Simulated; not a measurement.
# ZrGeSe: what the settings do to the optical spectrum

How far do the settings move the optical read-outs of ZrGeSe? The cell comes from an older database entry, whose edges can differ from later determinations, mostly by under a per cent.

Program: an electronic-structure code. Level of theory: DFT, PBEsol, plane-wave PAW, default files, scalar-relativistic, independent-particle optical response without local fields. Results are calculated unless marked as measured.

The database entry behind the starting cell differs from later determinations by our own check (about 0.4 % short), so it need not match the best structure at ambient conditions.

## 1. The structure

Symmetry: P4/nmm, No. 129, tetragonal system. Conventional cell: a = 3.690 Å, b = 3.690 Å, c = 8.240 Å, α = 90.00°, β = 90.00°, γ = 90.00°. Nearest to Zr lie 5 Se at 2.77 to 2.88 Å and 4 Ge at 2.88 Å. Nearest to Se lie 5 Zr at 2.77 to 2.88 Å. Ge has 4 Ge at 2.61 Å and 4 Zr at 2.88 Å nearest. Farther neighbours and most contacts between anions are not listed.

As a file:

```cif
data_structure
_symmetry_space_group_name_H-M 'P4/nmm:1'
_symmetry_Int_Tables_number 129
_cell_length_a 3.6900
_cell_length_b 3.6900
_cell_length_c 8.2400
_cell_angle_alpha 90.000
_cell_angle_beta 90.000
_cell_angle_gamma 90.000
_cell_volume 112.20
loop_
_atom_site_label
_atom_site_type_symbol
_atom_site_symmetry_multiplicity
_atom_site_Wyckoff_symbol
_atom_site_fract_x
_atom_site_fract_y
_atom_site_fract_z
_atom_site_occupancy
Zr1 Zr 2 c 0.50000 0.00000 0.73200 1
Se1 Se 2 c 0.50000 0.00000 0.38200 1
Ge1 Ge 2 a 0.50000 0.50000 0.00000 1
```

## 2. Spectrum

The spectrum is a sum over vertical transitions between filled and empty bands at the fixed density, so many empty bands are needed.

The input, input.yaml:

```yaml
crystal:
  lattice:
    - [3.69, 0.0, 0.0]
    - [0.0, 3.69, 0.0]
    - [0.0, 0.0, 8.24]
  atoms:
    - { symbol: Zr, position: [0.5, 0.0, 0.732] }
    - { symbol: Zr, position: [0.0, 0.5, 0.268] }
    - { symbol: Se, position: [0.5, 0.0, 0.382] }
    - { symbol: Se, position: [0.0, 0.5, 0.618] }
    - { symbol: Ge, position: [0.5, 0.5, 0.0] }
    - { symbol: Ge, position: [0.0, 0.0, 0.0] }
kpoints:
  mp_grid: { grid: [8, 8, 4] }
scf:
  occupations: { method: fermi_dirac, width: 0.05 }
hamiltonian:
  xc: pbesol
  pseudopotentials: { kind: paw }
output:
  optics:
    e_range: [0, 20]
    de: 0.05
    sigma: 0.1
    drude_damping: 0.05
    nscf_kmesh: { grid: [10, 10, 4] }
    bands: { spectra_wanted_up_to: 20 }
```

Run with:

```sh
dft run input.yaml --threads 4 --pin off --max-ram 8192MiB --backend cpu --events-out ev --progress --plain --runs-dir out
```

Numbers of over 12 decimals in the logs are rounded to 6 here.

The log of the run:

```text
[...]
Crystal: 6 atoms, lattice volume = 112.197 Å³
Basis set: ecut = 420 eV, 2211 PW (Γ)
Bands: 51, of which v1, the nominal top of the filled ones, is band 42 counted from 1 (41 counted from 0)
[...]
Space group: P4/nmm (ITA 129), of the structure as read, at distance tolerance 4.8e-5 Å
k-points: 45 of 256
[...]
preconditioner: auto → Resta (q_TF=auto, 2.600 Å⁻¹)  ε∞=6.4  [insulator: Δε(μ)=0.130 eV  Ē_g=8.018 eV  σ=0.050 eV  W_gap=0.51  n_scr=38 (ndim 8)  ℏωp=18.6 eV  f_vac=0.000  D(μ)=0.97/eV (n_scr^D=2)  ε∞_Penn≈6.4]
[...]
SCF 1 converged in 10 iterations: F = -27619.504034 eV  dr2 = 8.17e-13
[...]
SCF converged after 10 iterations
Free energy (F): -27619.504034 eV
[...]
Fermi energy:    14.286458 eV
[...]
(head of the table of spectra)
# intraband_term = drude
# n_periodic_directions = 3
# eps1_interband_at_0(xx yy zz xy xz yz) = 386.979284 386.979284 68.573391 -0.000000 -0.000000 -0.000000
# eps1_interband_at_0_completed(xx yy zz) = 387.021706 387.021706 68.616159
# k_sum = mesh_cells
# eps2_relative_error = 0.0006
# drude_weight_relative_error = 0.0064
# eps1_interband_at_0_relative_error = 0.0160
# f_sum_interband_n_eff(xx yy zz) = 42.796120 42.796120 43.736178
# f_sum_interband_n_eff_momentum_only(xx yy zz) = 38.231988 38.231988 39.122784
# fermi_ev = 14.270186
# fermi_mp_grid = 10 10 4
# fermi_mp_shift = 0 0 0
# occupation_method = fermi_dirac
# smearing_width_ev = 5e-2
# drude_damping_ev = 5e-2
# drude_plasma_energy_squared_ev2(xx yy zz xy xz yz) = 14.755380 14.755380 1.771258 -0.000000 -0.000000 -0.000000
# drude_plasma_energy_ev(xx yy zz) = 3.841273 3.841273 1.330886
# f_sum_intraband_n_eff(xx yy zz) = 1.200648 1.200648 0.144128
# f_sum_n_eff(xx yy zz) = 43.996768 43.996768 43.880305 of n_electrons = 84.000000
```

It took 4 min on 4 threads of Arm Neoverse V2, shared host; peak memory 2.7 GiB; 14 min of CPU time.

Read-outs, printed or worked out from the files:

* main peak of the optical conductivity above 1 eV, first axis: 4.737 eV
* Drude plasma energy, first axis: 3.841 eV
* bands summed: 109
* spectra valid up to: 30.15 eV
* program's estimate of the k-sum error in Im epsilon: 0.06 %
* electrons in the f-sum: 44.00

Table of Im ε by photon energy; read off at these points:

```csv
photon energy (eV),E ∥ x or y,E ∥ z
0.50,29.6,7.52
1.00,10.4,7.14
1.35,25.3,8.63
1.50,21.0,11.6
2.00,19.7,21.5
2.50,16.2,20.3
3.00,16.6,23.5
3.50,16.0,25.4
3.70,17.5,28.3
4.00,15.2,18.1
4.50,16.4,14.9
4.70,18.0,16.2
5.00,14.2,12.9
5.50,12.0,8.86
6.00,10.1,9.43
6.50,9.11,6.35
7.00,6.69,4.87
7.50,3.85,4.63
8.00,4.13,5.79
8.50,3.26,3.70
9.00,3.15,2.66
9.50,2.62,3.49
10.00,2.17,3.14
10.50,2.35,3.22
11.00,1.98,2.80
11.50,1.93,2.02
12.00,1.50,1.51
12.50,1.28,1.57
13.00,1.07,1.16
13.50,1.07,1.00
14.00,0.842,0.832
14.50,0.673,0.686
15.00,0.692,0.633
15.50,0.586,0.625
16.00,0.520,0.492
16.50,0.428,0.443
17.00,0.304,0.371
17.50,0.246,0.374
18.00,0.222,0.346
18.50,0.225,0.285
19.00,0.226,0.238
19.50,0.197,0.212
20.00,0.171,0.180
```

The Im ε (E ∥ x or y) has a distinct peak at 1.35 eV. 

## 3. Functional r2SCAN

r2SCAN is a meta-GGA; through the kinetic-energy density it tends to open gaps somewhat over a GGA.

This step: DFT, r2SCAN, plane-wave PAW, default files, scalar-relativistic, independent-particle optical response without local fields.

input.yaml, as its differences from that of step 2:

```diff
@@ -17,3 +17,3 @@
 hamiltonian:
-  xc: pbesol
+  xc: r2scan
   pseudopotentials: { kind: paw }
```

The log of the run:

```text
[...]
Crystal: 6 atoms, lattice volume = 112.197 Å³
Basis set: ecut = 500 eV, 2887 PW (Γ), exchange–correlation on 108×108×256 points (64 copies of the dense FFT grid, shifted against one another)
Bands: 51, of which v1, the nominal top of the filled ones, is band 42 counted from 1 (41 counted from 0)
[...]
k-points: 45 of 256
[...]
SCF 1 converged in 11 iterations: F = -27959.126252 eV  dr2 = 3.49e-12
[...]
SCF converged after 11 iterations
Free energy (F): -27959.126252 eV
[...]
Fermi energy:    14.471223 eV
[...]
(head of the table of spectra)
# intraband_term = drude
# n_periodic_directions = 3
[...]
# eps1_interband_at_0_completed(xx yy zz) = 468.370825 468.370825 60.676636
# k_sum = mesh_cells
# eps2_relative_error = 0.0006
# drude_weight_relative_error = 0.0101
# eps1_interband_at_0_relative_error = 0.0080
# f_sum_interband_n_eff(xx yy zz) = 44.927746 44.927746 45.808851
# f_sum_interband_n_eff_momentum_only(xx yy zz) = 36.539722 36.539722 37.253980
# fermi_ev = 14.459321
# fermi_mp_grid = 10 10 4
# fermi_mp_shift = 0 0 0
# occupation_method = fermi_dirac
# smearing_width_ev = 5e-2
# drude_damping_ev = 5e-2
[...]
# drude_plasma_energy_ev(xx yy zz) = 3.683758 3.683758 1.177594
# f_sum_intraband_n_eff(xx yy zz) = 1.104200 1.104200 0.112838
# f_sum_n_eff(xx yy zz) = 46.031946 46.031946 45.921689 of n_electrons = 84.000000
```

The job ended after 4.4 min (4 threads; peak memory 3.1 GiB; 17 min of CPU time).

Numbers from this step:

| Item | Value |
| --- | --- |
| main peak of the optical conductivity above 1 eV, first axis | 5.104 eV |
| Drude plasma energy, first axis | 3.684 eV |
| spectra valid up to | 31.69 eV |
| electrons in the f-sum | 46.03 |

The Im ε, E ∥ x or y has structure finer than the step of the table below, so its rows give means over 0.5 eV, whole bins alone (the curve runs from 0.3 to 20 eV). Peaks (eV: height): base run 1.35: 25.3; functional r2SCAN 1.50: 18.8, 3.45: 15.8, 5.10: 15.7.

The runs together, line E ∥ x or y. Im ε, E ∥ x or y against photon energy; means over each step:

| photon energy (eV) | base run | functional r2SCAN |
| --- | --- | --- |
| 1.0 | 11.8 | 7.77 |
| 1.5 | 21.3 | 17.0 |
| 2.0 | 19.4 | 16.9 |
| 2.5 | 16.8 | 16.2 |
| 3.0 | 17.2 | 13.6 |
| 3.5 | 16.6 | 14.9 |
| 4.0 | 15.7 | 14.2 |
| 4.5 | 16.6 | 14.0 |
| 5.0 | 14.5 | 14.8 |
| 5.5 | 11.7 | 12.0 |
| 6.0 | 10.4 | 10.4 |
| 6.5 | 9.20 | 9.33 |
| 7.0 | 6.85 | 8.28 |
| 7.5 | 3.86 | 6.54 |
| 8.0 | 3.88 | 3.88 |
| 8.5 | 3.25 | 3.50 |
| 9.0 | 3.04 | 3.30 |
| 9.5 | 2.56 | 2.97 |
| 10.0 | 2.20 | 2.64 |
| 10.5 | 2.37 | 2.12 |
| 11.0 | 2.05 | 2.44 |
| 11.5 | 1.92 | 2.29 |
| 12.0 | 1.50 | 2.05 |
| 12.5 | 1.23 | 1.76 |
| 13.0 | 1.09 | 1.37 |
| 13.5 | 1.06 | 1.19 |
| 14.0 | 0.838 | 1.11 |
| 14.5 | 0.693 | 0.953 |
| 15.0 | 0.686 | 0.779 |
| 15.5 | 0.583 | 0.697 |
| 16.0 | 0.527 | 0.653 |
| 16.5 | 0.437 | 0.559 |
| 17.0 | 0.306 | 0.517 |
| 17.5 | 0.247 | 0.390 |
| 18.0 | 0.219 | 0.292 |
| 18.5 | 0.221 | 0.238 |
| 19.0 | 0.225 | 0.213 |
| 19.5 | 0.197 | 0.216 |

The conductivity's main peak above 1 eV goes from 4.74 to 5.10 eV and the Drude plasma energy along the first axis goes from 3.84 to 3.68 eV, at about the same cost.

## 4. Functional LDA

Another local or semilocal functional on the same cell shows how much of the result is the choice of functional.

This step: DFT, LDA, plane-wave PAW, default files, scalar-relativistic, independent-particle optical response without local fields.

input.yaml, as its differences from that of step 3:

```diff
@@ -17,3 +17,3 @@
 hamiltonian:
-  xc: r2scan
+  xc: lda
   pseudopotentials: { kind: paw }
```

The log of the run:

```text
[...]
Crystal: 6 atoms, lattice volume = 112.197 Å³
Basis set: ecut = 420 eV, 2211 PW (Γ)
Bands: 51, of which v1, the nominal top of the filled ones, is band 42 counted from 1 (41 counted from 0)
[...]
k-points: 45 of 256
[...]
SCF 1 converged in 10 iterations: F = -27359.838847 eV  dr2 = 1.28e-12
[...]
SCF converged after 10 iterations
Free energy (F): -27359.838847 eV
[...]
Fermi energy:    14.105292 eV
[...]
(head of the table of spectra)
# intraband_term = drude
# n_periodic_directions = 3
[...]
# eps1_interband_at_0_completed(xx yy zz) = 383.265889 383.265889 68.280018
# k_sum = mesh_cells
# eps2_relative_error = 0.0006
# drude_weight_relative_error = 0.0061
# eps1_interband_at_0_relative_error = 0.0175
# f_sum_interband_n_eff(xx yy zz) = 42.746514 42.746514 43.728182
# f_sum_interband_n_eff_momentum_only(xx yy zz) = 38.218011 38.218011 39.156075
# fermi_ev = 14.089638
# fermi_mp_grid = 10 10 4
# fermi_mp_shift = 0 0 0
# occupation_method = fermi_dirac
# smearing_width_ev = 5e-2
# drude_damping_ev = 5e-2
[...]
# drude_plasma_energy_ev(xx yy zz) = 3.904864 3.904864 1.315463
# f_sum_intraband_n_eff(xx yy zz) = 1.240730 1.240730 0.140807
# f_sum_n_eff(xx yy zz) = 43.987244 43.987244 43.868988 of n_electrons = 84.000000
```

Wall time 3.5 min (4 threads); peak memory 2.7 GiB; 12 min of CPU time.

Read-outs, printed or worked out from the files:

| Quantity | Value |
| --- | --- |
| main peak of the optical conductivity above 1 eV, first axis | 4.706 eV |
| Drude plasma energy, first axis | 3.905 eV |
| spectra valid up to | 30.16 eV |
| electrons in the f-sum | 43.99 |

The runs together, line E ∥ x or y. Table of Im ε, E ∥ x or y by photon energy; read off at these points:

```
photon energy (eV)  base run  functional LDA
              0.50      29.6            28.4
              1.00      10.4            10.6
              1.35      25.3            25.2
              1.50      21.0            20.8
              2.00      19.7            20.0
              2.50      16.2            16.1
              3.00      16.6            16.5
              3.50      16.0            16.5
              4.00      15.2            15.2
              4.50      16.4            17.0
              4.70      18.0            18.3
              5.00      14.2            13.7
              5.50      12.0            11.7
              6.00      10.1            9.76
              6.50      9.11            8.82
              7.00      6.69            6.23
              7.50      3.85            3.80
              8.00      4.13            4.02
              8.50      3.26            3.20
              9.00      3.15            3.03
              9.50      2.62            2.61
             10.00      2.17            2.13
             10.50      2.35            2.36
             11.00      1.98            1.96
             11.50      1.93            1.98
             12.00      1.50            1.50
             12.50      1.28            1.28
             13.00      1.07            1.07
             13.50      1.07            1.10
             14.00     0.842           0.858
             14.50     0.673           0.676
             15.00     0.692           0.708
             15.50     0.586           0.597
             16.00     0.520           0.527
             16.50     0.428           0.438
             17.00     0.304           0.311
             17.50     0.246           0.248
             18.00     0.222           0.227
             18.50     0.225           0.227
             19.00     0.226           0.232
             19.50     0.197           0.203
             20.00     0.171           0.178
```

The conductivity's main peak above 1 eV goes from 4.74 to 4.71 eV and the Drude plasma energy along the first axis goes from 3.84 to 3.90 eV, at about the same cost.

## 5. Spin-orbit coupling

Does spin-orbit coupling matter here? It needs spinor wave functions, so it costs several times more.

This step: DFT, PBEsol, plane-wave PAW, default files, with spin-orbit coupling, independent-particle optical response without local fields.

input.yaml, as its differences from that of step 4:

```diff
@@ -17,4 +17,7 @@
 hamiltonian:
-  xc: lda
-  pseudopotentials: { kind: paw }
+  xc: pbesol
+  pseudopotentials: { kind: paw_fr }
+magnetization:
+  noncollinear: true
+  spin_orbit: true
 output:
```

The log of the run:

```text
Engine: dft, aarch64-unknown-linux-gnu
Pseudopotentials: kind: paw_fr
Pseudopotential: Zr, paw_fr, valence charge 12, recommended cutoff 420 eV (normal), Zr.paw#standard-fr
Pseudopotential: Se, paw_fr, valence charge 16, recommended cutoff 420 eV (normal), Se.paw#standard-fr
Pseudopotential: Ge, paw_fr, valence charge 14, recommended cutoff 420 eV (normal), Ge.paw#standard-fr
Functional definition: PBEsol
  exchange = pbesol_x
  correlation = pbesol_c
non-collinear run that drives no moment, with spin-orbit: no starting moment large enough to seed its density (crystal.atoms[].spin), no starting occupations that ask for one, no magnetisation constraint and no magnetic field, so the semilocal B_xc is pinned to zero
Crystal: 6 atoms, lattice volume = 112.197 Å³
Basis set: ecut = 420 eV, 2211 PW (Γ)
Bands: 102, of which v1, the nominal top of the filled ones, is band 84 counted from 1 (83 counted from 0)
Symmetry: 16 space group operations + 16 with time reversal
Magnetic group: BNS 129.412 (UNI 1072), of the structure as read, at distance tolerance 4.8e-5 Å
k-points: 45 of 256
Projection manifold: j_resolved (fully-relativistic pseudo-atomic orbitals)
Non-local potential: Zr, projectors of the file, l = 0: 3, l = 1: 4, l = 2: 4, l = 3: 4
Non-local potential: Se, projectors of the file, l = 0: 2, l = 1: 4, l = 2: 6, l = 3: 2
Non-local potential: Ge, projectors of the file, l = 0: 2, l = 1: 4, l = 2: 6, l = 3: 2
PAW form: soft (Blöchl's): semilocal exchange-correlation on the pseudo side does not see the compensation charge
PAW frozen core: Zr, regenerated for the run's functional, and the local potential with it (the file was generated under x = pbe(κ = 0.804, μ = 0.219515), c = pbe(β = 0.066725))
PAW frozen core: Se, regenerated for the run's functional, and the local potential with it (the file was generated under x = pbe(κ = 0.804, μ = 0.219515), c = pbe(β = 0.066725))
PAW frozen core: Ge, regenerated for the run's functional, and the local potential with it (the file was generated under x = pbe(κ = 0.804, μ = 0.219515), c = pbe(β = 0.066725))
PAW one-centre angular grid: Zr, 590 points (default); XC on 64 Gauss nodes
PAW one-centre angular grid: Se, 590 points (default); XC on 96 Gauss nodes
PAW one-centre angular grid: Ge, 590 points (default); XC on 64 Gauss nodes
Initial density: superposition of atomic densities (chi_scale 0.1, normalization cell, long waves kept (reshape's long-wave potential 0.50 eV rms))
Initial wavefunctions: pseudopotential atomic-orbital guess
Functional: x = pbesol(κ = 0.804, μ = 0.123457), c = pbesol(β = 0.046)
SCF iter   1: F=—  HF=-27630.274897 eV  |F-HF|=—  |Δ(HF+E_count)|=         —  Δρ=9.26e-2  dr2=5.87e1  dr2_m=0.00e0 (ungated)  ethr=3.10e-3  |M|=0.00e0 ∫|m|=0.00e0 μB  |m|>n=0.0e0 m-floor=0.0e0 τ_xc=0.0e0  β_m=0.30  ⟨swp⟩=5.6  Hψ=10951  notcnv=0  defer=8
[...]
SCF iter   3: F=—  HF=-27622.540582 eV  |F-HF|=—  |Δ(HF+E_count)|=    3.83e0  Δρ=2.19e-2  dr2=5.07e0  dr2_m=0.00e0 (ungated)  ethr=3.10e-3  |M|=0.00e0 ∫|m|=0.00e0 μB  |m|>n=0.0e0 m-floor=0.0e0 τ_xc=0.0e0  β_m=0.61  ⟨swp⟩=3.3  Hψ=3338  notcnv=0  defer=310
SCF iter   4: F=—  HF=-27621.772064 eV  |F-HF|=—  |Δ(HF+E_count)|=   7.69e-1  Δρ=1.02e-2  dr2=4.90e-1  dr2_m=0.00e0 (ungated)  ethr=3.10e-3  |M|=0.00e0 ∫|m|=0.00e0 μB  |m|>n=0.0e0 m-floor=0.0e0 τ_xc=0.0e0  β_m=0.71  ⟨swp⟩=2.5  Hψ=3172  notcnv=0  defer=360
SCF iter   5: F=—  HF=-27621.693860 eV  |F-HF|=—  |Δ(HF+E_count)|=   7.82e-2  Δρ=4.65e-3  dr2=3.39e-2  dr2_m=0.00e0 (ungated)  ethr=5.83e-4  |M|=0.00e0 ∫|m|=0.00e0 μB  |m|>n=0.0e0 m-floor=0.0e0 τ_xc=0.0e0  β_m=0.86  ⟨swp⟩=2.4  Hψ=3064  notcnv=0  defer=340
SCF iter   6: F=—  HF=-27621.683898 eV  |F-HF|=—  |Δ(HF+E_count)|=   9.96e-3  Δρ=1.14e-3  dr2=3.43e-3  dr2_m=0.00e0 (ungated)  ethr=4.04e-5  |M|=0.00e0 ∫|m|=0.00e0 μB  |m|>n=0.0e0 m-floor=0.0e0 τ_xc=0.0e0  β_m=0.82  ⟨swp⟩=2.3  Hψ=4353  notcnv=0  defer=320
SCF iter   7: F=—  HF=-27621.682883 eV  |F-HF|=—  |Δ(HF+E_count)|=   1.01e-3  Δρ=5.91e-4  dr2=4.16e-4  dr2_m=0.00e0 (ungated)  ethr=4.08e-6  |M|=0.00e0 ∫|m|=0.00e0 μB  |m|>n=0.0e0 m-floor=0.0e0 τ_xc=0.0e0  β_m=0.73  ⟨swp⟩=2.0  Hψ=3218  notcnv=0  defer=320
SCF iter   8: F=—  HF=-27621.682669 eV  |F-HF|=—  |Δ(HF+E_count)|=   2.15e-4  Δρ=1.99e-4  dr2=5.60e-5  dr2_m=0.00e0 (ungated)  ethr=4.95e-7  |M|=0.00e0 ∫|m|=0.00e0 μB  |m|>n=0.0e0 m-floor=0.0e0 τ_xc=0.0e0  β_m=0.87  ⟨swp⟩=2.0  Hψ=3692  notcnv=0  defer=320
SCF iter   9: F=—  HF=-27621.682668 eV  |F-HF|=—  |Δ(HF+E_count)|=   2.14e-7  Δρ=6.74e-5  dr2=8.60e-6  dr2_m=0.00e0 (ungated)  ethr=6.66e-8  |M|=0.00e0 ∫|m|=0.00e0 μB  |m|>n=0.0e0 m-floor=0.0e0 τ_xc=0.0e0  β_m=0.93  ⟨swp⟩=2.0  Hψ=3778  notcnv=0  defer=320
SCF iter  10: F=—  HF=-27621.682662 eV  |F-HF|=—  |Δ(HF+E_count)|=   5.88e-6  Δρ=1.36e-5  dr2=4.67e-7  dr2_m=0.00e0 (ungated)  ethr=1.02e-8  |M|=0.00e0 ∫|m|=0.00e0 μB  |m|>n=0.0e0 m-floor=0.0e0 τ_xc=0.0e0  β_m=0.97  ⟨swp⟩=2.0  Hψ=2678  notcnv=0  defer=320
SCF iter  11: F=—  HF=-27621.682503 eV  |F-HF|=—  |Δ(HF+E_count)|=   1.60e-4  Δρ=3.80e-6  dr2=2.04e-8  dr2_m=0.00e0 (ungated)  ethr=5.56e-10  |M|=0.00e0 ∫|m|=0.00e0 μB  |m|>n=0.0e0 m-floor=0.0e0 τ_xc=0.0e0  β_m=0.98  ⟨swp⟩=2.3  Hψ=3036  notcnv=0  defer=320
SCF iter  12: F=—  HF=-27621.682503 eV  |F-HF|=—  |Δ(HF+E_count)|=   2.16e-9  Δρ=1.08e-6  dr2=1.56e-9  dr2_m=0.00e0 (ungated)  ethr=2.42e-11  |M|=0.00e0 ∫|m|=0.00e0 μB  |m|>n=0.0e0 m-floor=0.0e0 τ_xc=0.0e0  β_m=0.99  ⟨swp⟩=2.3  Hψ=3962  notcnv=0  defer=320
SCF iter  13: F=—  HF=-27621.682503 eV  |F-HF|=—  |Δ(HF+E_count)|=  2.26e-10  Δρ=3.36e-7  dr2=1.30e-10  dr2_m=0.00e0 (ungated)  ethr=1.86e-12  |M|=0.00e0 ∫|m|=0.00e0 μB  |m|>n=0.0e0 m-floor=0.0e0 τ_xc=0.0e0  β_m=1.00  ⟨swp⟩=2.2  Hψ=3734  notcnv=0  defer=320
SCF iter  14: F=—  HF=-27621.682503 eV  |F-HF|=—  |Δ(HF+E_count)|=  1.82e-11  Δρ=8.77e-8  dr2=1.25e-11  dr2_m=0.00e0 (ungated)  ethr=1.00e-12  |M|=0.00e0 ∫|m|=0.00e0 μB  |m|>n=0.0e0 m-floor=0.0e0 τ_xc=0.0e0  β_m=0.93  ⟨swp⟩=1.5  Hψ=2323  notcnv=0  defer=320
SCF iter  15: F=-27621.682503 eV  HF=-27621.682503 eV  |F-HF|=3.64e-12  |Δ(HF+E_count)|=  1.46e-11  Δρ=2.56e-8  dr2=5.84e-13  dr2_m=0.00e0 (ungated)  ethr=1.00e-12  |M|=0.00e0 ∫|m|=0.00e0 μB  |m|>n=0.0e0 m-floor=0.0e0 τ_xc=0.0e0  ⟨swp⟩=9.6  Hψ=7947  notcnv=0
SCF 1 converged in 15 iterations: F = -27621.682503 eV  dr2 = 5.84e-13
[...]
NSCF: frozen V_eff on 63 k-points
```

The job ended after 29 min (4 threads; peak memory 4.6 GiB).

In the SCF lines HF is the Harris–Foulkes energy and dr2 the Hartree energy of the density residual, in eV; the loop may stop once dr2 is under the threshold and the program's other checks hold. Hψ counts applications of the Hamiltonian.

The run was cut off at the time limit after its SCF cycle had converged; no result of it is taken.

(Part 1 of 2 ends here.)

[Logs are printed without paths, hosts, clocks, repeated set-up lines and the standing remarks that a program may print on its own settings, such as how far it seeks lower states.]

[Hosts, paths, dates, database ids (printed as entryN), source tags and the programs' standing remarks are cut or masked in the printed files.]
